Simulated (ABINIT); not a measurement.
**GaN (F-43m): making up for missing bands**

Wanted: gap and time of GaN (F-43m) with truncated and completed band sums.

Main program and level: ABINIT 10.8.3; PBE and many-body steps on it, plane waves.

## (1) Starting point

The structure is cubic, space group F-43m (No. 216). The conventional cell has a = 4.507 Å, b = 4.507 Å, c = 4.507 Å, α = 90.00°, β = 90.00°, γ = 90.00°. Ga has 4 N at 1.95 Å nearest. Nearest to N lie 4 Ga at 1.95 Å. Farther neighbours and most contacts between anions are not listed.

Coordinates:

```cif
data_structure
_symmetry_space_group_name_H-M 'P 1'
_symmetry_Int_Tables_number 1
_cell_length_a 3.1869
_cell_length_b 3.1869
_cell_length_c 3.1869
_cell_angle_alpha 60.000
_cell_angle_beta 60.000
_cell_angle_gamma 60.000
_cell_volume 22.89
loop_
_atom_site_label
_atom_site_type_symbol
_atom_site_fract_x
_atom_site_fract_y
_atom_site_fract_z
_atom_site_occupancy
Ga1 Ga 0.00000 0.00000 0.00000 1
N2 N 0.75000 0.75000 0.75000 1
```

The cell and positions are those that the Materials Project relaxed with its own functionals (PBE, PBE+U or r2SCAN), kept fixed. This is not the form that GaN usually takes at ambient conditions.

## (2) Empty states on the mesh, 6×6×6 mesh, 210 bands

This step: ABINIT 10.8.3; DFT, PBE, plane waves, norm-conserving pseudopotentials.

The sums over transitions need many empty states on a uniform mesh; this step solves for them.

run.abi reads:

```
acell 3*1.0 Angstrom
rprim 
  0.000000000000 2.253500607500 2.253500607500
  2.253500607500 0.000000000000 2.253500607500
  2.253500607500 2.253500607500 0.000000000000
ntypat 2
znucl 31 7
natom 2
typat 1 2
xred 
  0.000000000000 0.000000000000 0.000000000000
  0.750000000000 0.750000000000 0.750000000000
pp_dirpath "pseudos"
pseudos "Ga.upf, N.upf"
ecut 36
ngkpt 6 6 6
nshiftk 1
shiftk 0 0 0
kptopt 1
chksymbreak 0
irdden 1
istwfk *1
nband 210
prtvol 0
optdriver 6
gwr_task "HDIAGO"
paral_kgb 0
occopt 1
indata_prefix "in"
outdata_prefix "out"
tmpdata_prefix "tmp"
```

Command:

```bash
> OMP_NUM_THREADS=1 mpirun -n 4 abinit run.abi > log
```

The log of the run:

```text
.Version 10.8.3 of ABINIT. v10.8.2 released Aug 2026.

 Symmetries : space group F-4 3 m (#216); Bravais cF (face-center cubic)
[... echo of the input left out ...]
== DATASET  1 ==================================================================
-   mpi_nproc: 4, omp_nthreads: 1 (-1 if OMP is not activated)

--- !DatasetInfo
iteration_state: {dtset: 1, }
dimensions: {natom: 2, nkpt: 16, mband: 210, nsppol: 1, nspinor: 1, nspden: 1, mpw: 1639, }
cutoff_energies: {ecut:  36.0, pawecutdg:  -1.0, }
[...]
Direct band gap semiconductor
 Fundamental gap:     1.759 (eV)
   VBM:     5.322 (eV) at k: [ 0.0000E+00,  0.0000E+00,  0.0000E+00]
   CBM:     7.081 (eV) at k: [ 0.0000E+00,  0.0000E+00,  0.0000E+00]
 Direct gap:         1.759 (eV) at k: [ 0.0000E+00,  0.0000E+00,  0.0000E+00]

== END DATASET(S) ==============================================================
================================================================================

 -outvars: echo values of variables after computation  --------
           etotal      0.0000000000E+00
            nband         210
             nkpt          16
          spgroup         216
 [... the other variables as echoed above ...]

 Calculation completed.
```

Elapsed: 8.4 s, on 4 MPI ranks of AMD EPYC 9R45, shared host; peak memory 0.84 GiB; 33 s of CPU time.

Numbers from this step:

```yaml
gap: 1.759 eV
k_of_the_valence_top: 0, 0, 0
k_of_the_conduction_bottom: 0, 0, 0
least_direct_gap: 1.759 eV
k_points_computed: 16
lowest_point_of_the_top_converged_band_above_the_valence_top: 222.8978 eV
```

On this mesh the gap is 1.759 eV.

The density comes from a self-consistent run that is not shown.

## (3) Screening, 6×6×6 mesh, 202 bands, screening to 304.8 eV

The RPA dielectric matrix is built and inverted for each q.

This step: RPA screening on PBE, plane waves, norm-conserving pseudopotentials.

run.abi: that of step 2 with these lines changed.

```diff
@@ -20,10 +20,11 @@
 chksymbreak 0
-irdden 1
 istwfk *1
-nband 210
-prtvol 0
-optdriver 6
-gwr_task "HDIAGO"
-paral_kgb 0
 occopt 1
+irdwfk 1
+optdriver 3
+nband 202
+ecuteps 11.2
+inclvkb 2
+awtr 1
+symchi 1
 indata_prefix "in"
```

The log of the run:

```text
.Version 10.8.3 of ABINIT. v10.8.2 released Aug 2026.

 Symmetries : space group F-4 3 m (#216); Bravais cF (face-center cubic)
[... echo of the input left out ...]
== DATASET  1 ==================================================================
-   mpi_nproc: 4, omp_nthreads: 1 (-1 if OMP is not activated)

--- !DatasetInfo
iteration_state: {dtset: 1, }
dimensions: {natom: 2, nkpt: 16, mband: 202, nsppol: 1, nspinor: 1, nspden: 1, mpw: 1639, }
cutoff_energies: {ecut:  36.0, pawecutdg:  -1.0, }
electrons: {nelect:   1.80000000E+01, charge:   0.00000000E+00, occopt:   1.00000000E+00, tsmear:   1.00000000E-02, }

 SCREENING: Calculation of the susceptibility and dielectric matrices

 Based on a program developped by R.W. Godby, V. Olevano, G. Onida, and L. Reining.
 Incorporated in ABINIT by V. Olevano, G.-M. Rignanese, and M. Torrent.
.Using double precision arithmetic ; gwpc =  8

[... cell and pseudopotentials left out ...]
--------------------------------------------------------------------------------

 ==== K-mesh for the wavefunctions ====
 Number of points in the irreducible wedge :    16
[... list of points left out ...]
 Together with 24 symmetry operations and time-reversal symmetry
 yields   216 points in the full Brillouin Zone.

 ==== Q-mesh for the screening function ====
 Number of points in the irreducible wedge :    16
[... list of points left out ...]
 Together with 24 symmetry operations and time-reversal symmetry
 yields   216 points in the full Brillouin Zone.

 setmesh: FFT mesh size selected  =    25x   25x   25
          total number of points  =        15625

 vcoul_init : cutoff-mode = AUXILIARY_FUNCTION
 q-points for optical limit:   1
     1)      0.000010    0.000020    0.000030

- screening: taking advantage of time-reversal symmetry
- Maximum band index for partially occupied states nbvw = 9
- Remaining bands to be divided among processors   nbcw = 193
- Number of bands treated by each node ~48

 Number of electrons calculated from density =   18.0000; Expected =   18.0000
 average of density, n =  0.116539
 r_s =    1.2700
 omega_plasma =   32.9300 [eV]

 calculating chi0 at frequencies [eV] :
  1    0.000000E+00    0.000000E+00
  2    0.000000E+00    3.293002E+01

--------------------------------------------------------------------------------
  q-point number  1        q = ( 0.000000, 0.000000, 0.000000) [r.l.u.]
--------------------------------------------------------------------------------
[... chi0 elements left out ...]
 For q-point:  0.000010 0.000020 0.000030
  dielectric constant =   6.3907
  dielectric constant without local fields =   6.8924

  Average fulfillment of the sum rule on Im[epsilon] for q-point    1 :    113.91  [%]
[... wings left out ...]
  q-point number  2        q = ( 0.166667, 0.000000, 0.000000) [r.l.u.]
--------------------------------------------------------------------------------
[... chi0 elements left out ...]
  Average fulfillment of the sum rule on Im[epsilon] for q-point    2 :    146.27  [%]

 [... 14 further q-points ...]
```

Elapsed: 89 s, on 4 MPI ranks; peak memory 1.4 GiB.

Numbers from this step:

```
ε∞ with local fields, on this mesh, along the program's q direction : 6.391
the same without local fields                                       : 6.892
plasma frequency                                                    : 32.93 eV
plane waves in the screening matrix                                 : 283
```

Local fields lower ε∞ by 7 %.

## (4) 202 bands

The self-energy is evaluated for the states that the input lists, and the levels follow from it, in one-shot runs by the linearised quasiparticle equation.

This step: G0W0 on PBE, plane waves, norm-conserving pseudopotentials.

run.abi: that of step 3 with these lines changed.

```diff
@@ -23,8 +23,15 @@
 irdwfk 1
-optdriver 3
+optdriver 4
 nband 202
+gwcalctyp 0
+ecutsigx 36
+symsigma 1
+nkptgw 1
+kptgw 
+  0.0000000000 0.0000000000 0.0000000000
+bdgw 
+  7 13
 ecuteps 11.2
-inclvkb 2
-awtr 1
-symchi 1
+irdscr 1
+ppmodel 1
 indata_prefix "in"
```

The log of the run:

```text
.Version 10.8.3 of ABINIT. v10.8.2 released Aug 2026.

 Symmetries : space group F-4 3 m (#216); Bravais cF (face-center cubic)
[... echo of the input left out ...]
== DATASET  1 ==================================================================
-   mpi_nproc: 4, omp_nthreads: 1 (-1 if OMP is not activated)

--- !DatasetInfo
iteration_state: {dtset: 1, }
dimensions: {natom: 2, nkpt: 16, mband: 202, nsppol: 1, nspinor: 1, nspden: 1, mpw: 1639, }
cutoff_energies: {ecut:  36.0, pawecutdg:  -1.0, }
electrons: {nelect:   1.80000000E+01, charge:   0.00000000E+00, occopt:   1.00000000E+00, tsmear:   1.00000000E-02, }

 SIGMA: Calculation of the GW corrections

 Based on a program developped by R.W. Godby, V. Olevano, G. Onida, and L. Reining.
 Incorporated in ABINIT by V. Olevano, G.-M. Rignanese, and M. Torrent.
.Using double precision arithmetic ; gwpc =  8

[... cell and pseudopotentials left out ...]
--------------------------------------------------------------------------------

 ==== K-mesh for the wavefunctions ====
 Number of points in the irreducible wedge :    16
[... list of points left out ...]
 Together with 24 symmetry operations and time-reversal symmetry
 yields   216 points in the full Brillouin Zone.

 ==== Q-mesh for screening function ====
 Number of points in the irreducible wedge :    16
[... list of points left out ...]
 Together with 24 symmetry operations and time-reversal symmetry
 yields   216 points in the full Brillouin Zone.

 vcoul_init : cutoff-mode = AUXILIARY_FUNCTION
 q-points for optical limit:   1
     1)      0.000010    0.000020    0.000030
 setmesh: FFT mesh size selected  =    36x   36x   36
          total number of points  =        46656

 Number of electrons calculated from density =   18.0000; Expected =   18.0000
 average of density, n =  0.116539
 r_s =    1.2700
 omega_plasma =   32.9300 [eV]

 === KS Band Gaps ===
  >>>> For spin  1
   Minimum direct gap =   1.7587 [eV], located at k-point      :   0.0000  0.0000  0.0000
   Fundamental gap    =   1.7587 [eV], Top of valence bands at :   0.0000  0.0000  0.0000
                                       Bottom of conduction at :   0.0000  0.0000  0.0000
 SIGMA fundamental parameters:
 PLASMON POLE MODEL  1
 number of plane-waves for SigmaX                 1639
 number of plane-waves for SigmaC and W            283
 number of plane-waves for wavefunctions          1639
 number of bands                                   202
 number of independent spin polarizations            1
 number of spinorial components                      1
 number of k-points in IBZ                          16
 number of q-points in IBZ                          16
 number of symmetry operations                      24
 number of k-points in BZ                          216
 number of q-points in BZ                          216
 number of frequencies for dSigma/dE                 9
 frequency step for dSigma/dE [eV]                0.25
 number of omega for Sigma on real axis              0
 max omega for Sigma on real axis  [eV]           0.00
 zcut for avoiding poles [eV]                     0.10

 EPSILON^-1 parameters (SCR file):
 dimension of the eps^-1 matrix on file            283
 dimension of the eps^-1 matrix used               283
 number of plane-waves for wavefunctions          1639
 number of bands                                   202
 number of q-points in IBZ                          16
 number of frequencies                               2
 number of real frequencies                          1
 number of imag frequencies                          1

 matrix elements of self-energy operator (all in [eV])

 Perturbative Calculation

--- !SelfEnergy_ee
iteration_state: {dtset: 1, }
kpoint     : [   0.000,    0.000,    0.000, ]
spin       : 1
KS_gap     :    1.759
QP_gap     :    2.164
Delta_QP_KS:    0.405
data: !SigmaeeData |
     Band     E0 <VxcDFT>   SigX SigC(E0)      Z dSigC/dE  Sig(E)    E-E0       E
        7   5.322 -18.356 -21.281   2.447   0.795  -0.258 -18.737  -0.381   4.941
        8   5.322 -18.356 -21.281   2.447   0.795  -0.258 -18.737  -0.381   4.941
        9   5.322 -18.356 -21.281   2.447   0.795  -0.258 -18.737  -0.381   4.941
       10   7.081 -13.893  -9.985  -3.878   0.820  -0.220 -13.869   0.024   7.105
       11  15.678 -12.135  -7.192  -4.972   0.838  -0.193 -12.159  -0.024  15.654
       12  15.678 -12.135  -7.192  -4.972   0.838  -0.193 -12.159  -0.024  15.654
       13  15.678 -12.135  -7.192  -4.972   0.838  -0.193 -12.159  -0.024  15.654

== END DATASET(S) ==============================================================
================================================================================

 -outvars: echo values of variables after computation  --------
           etotal      0.0000000000E+00
            nband         202
             nkpt          16
          spgroup         216
 [... the other variables as echoed above ...]

 Calculation completed.
```

Run time: 16 s. Hardware: 4 MPI ranks; peak memory 1.5 GiB; 62 s of CPU time.

Numbers from this step:

| Quantity | Value |
| --- | --- |
| G0W0 gap on the points computed | 2.164 eV |
| starting gap on the mesh | 1.759 eV |
| k of the valence top | 0, 0, 0 |
| k of the conduction bottom | 0, 0, 0 |
| Z at the valence top | 0.795 |
| Z at the conduction bottom | 0.82 |
| least direct G0W0 gap on the computed points | 2.164 eV |

The gap on the mesh goes from 1.76 eV to 2.16 eV, a correction of +0.41 eV.

## (5) Screening, 6×6×6 mesh, 26 bands, screening to 304.8 eV

This step: RPA screening on PBE, plane waves, norm-conserving pseudopotentials.

run.abi: that of step 4 with these lines changed.

```diff
@@ -23,15 +23,8 @@
 irdwfk 1
-optdriver 4
-nband 202
-gwcalctyp 0
-ecutsigx 36
-symsigma 1
-nkptgw 1
-kptgw 
-  0.0000000000 0.0000000000 0.0000000000
-bdgw 
-  7 13
+optdriver 3
+nband 26
 ecuteps 11.2
-irdscr 1
-ppmodel 1
+inclvkb 2
+awtr 1
+symchi 1
 indata_prefix "in"
```

The log of the run:

```text
.Version 10.8.3 of ABINIT. v10.8.2 released Aug 2026.

 Symmetries : space group F-4 3 m (#216); Bravais cF (face-center cubic)
[... echo of the input left out ...]
== DATASET  1 ==================================================================
-   mpi_nproc: 4, omp_nthreads: 1 (-1 if OMP is not activated)

--- !DatasetInfo
iteration_state: {dtset: 1, }
dimensions: {natom: 2, nkpt: 16, mband: 26, nsppol: 1, nspinor: 1, nspden: 1, mpw: 1639, }
cutoff_energies: {ecut:  36.0, pawecutdg:  -1.0, }
electrons: {nelect:   1.80000000E+01, charge:   0.00000000E+00, occopt:   1.00000000E+00, tsmear:   1.00000000E-02, }

 SCREENING: Calculation of the susceptibility and dielectric matrices

 Based on a program developped by R.W. Godby, V. Olevano, G. Onida, and L. Reining.
 Incorporated in ABINIT by V. Olevano, G.-M. Rignanese, and M. Torrent.
.Using double precision arithmetic ; gwpc =  8

[... cell and pseudopotentials left out ...]
--------------------------------------------------------------------------------

 ==== K-mesh for the wavefunctions ====
 Number of points in the irreducible wedge :    16
[... list of points left out ...]
 Together with 24 symmetry operations and time-reversal symmetry
 yields   216 points in the full Brillouin Zone.

 ==== Q-mesh for the screening function ====
 Number of points in the irreducible wedge :    16
[... list of points left out ...]
 Together with 24 symmetry operations and time-reversal symmetry
 yields   216 points in the full Brillouin Zone.

 setmesh: FFT mesh size selected  =    25x   25x   25
          total number of points  =        15625

 vcoul_init : cutoff-mode = AUXILIARY_FUNCTION
 q-points for optical limit:   1
     1)      0.000010    0.000020    0.000030

- screening: taking advantage of time-reversal symmetry
- Maximum band index for partially occupied states nbvw = 9
- Remaining bands to be divided among processors   nbcw = 17
- Number of bands treated by each node ~4

 Number of electrons calculated from density =   18.0000; Expected =   18.0000
 average of density, n =  0.116539
 r_s =    1.2700
 omega_plasma =   32.9300 [eV]

 calculating chi0 at frequencies [eV] :
  1    0.000000E+00    0.000000E+00
  2    0.000000E+00    3.293002E+01

--------------------------------------------------------------------------------
  q-point number  1        q = ( 0.000000, 0.000000, 0.000000) [r.l.u.]
--------------------------------------------------------------------------------
[... chi0 elements left out ...]
 For q-point:  0.000010 0.000020 0.000030
  dielectric constant =   6.3038
  dielectric constant without local fields =   6.7902

  Average fulfillment of the sum rule on Im[epsilon] for q-point    1 :     24.57  [%]
[... wings left out ...]
  q-point number  2        q = ( 0.166667, 0.000000, 0.000000) [r.l.u.]
--------------------------------------------------------------------------------
[... chi0 elements left out ...]
  Average fulfillment of the sum rule on Im[epsilon] for q-point    2 :     48.59  [%]

 [... 14 further q-points ...]
```

Wall time 11 s (4 MPI ranks); peak memory 0.58 GiB; 44 s of CPU time.

Numbers from this step:

| Item | Value |
| --- | --- |
| ε∞ with local fields, on this mesh, along the program's q direction | 6.304 |
| the same without local fields | 6.790 |
| plasma frequency | 32.93 eV |
| plane waves in the screening matrix | 283 |

[end of part 1 of 2]

[Paths, hosts, dates, memory and timing lines, banners, echoed tables and standing remarks are left out of the program output.]

[Logs are printed without paths, hosts, clocks, repeated set-up lines and the standing remarks that a program may print on its own settings, such as how far it seeks lower states.]

[Runs of the session that timed out or met a known fault of the program may be left out.]

[Hosts, paths, dates, database ids (printed as entryN), source tags and the programs' standing remarks are cut or masked in the printed files.]

[G0W0 gaps are taken among the corrected bands and points alone; a level outside them can change the order at an edge.]

[Where the unnamed code stands beside ABINIT at settings called matched, ABINIT's density can come from a denser mesh and the files from another edition; pairs whose starting gaps differed by over 0.03 eV were left out, so agreement reads better than it is.]
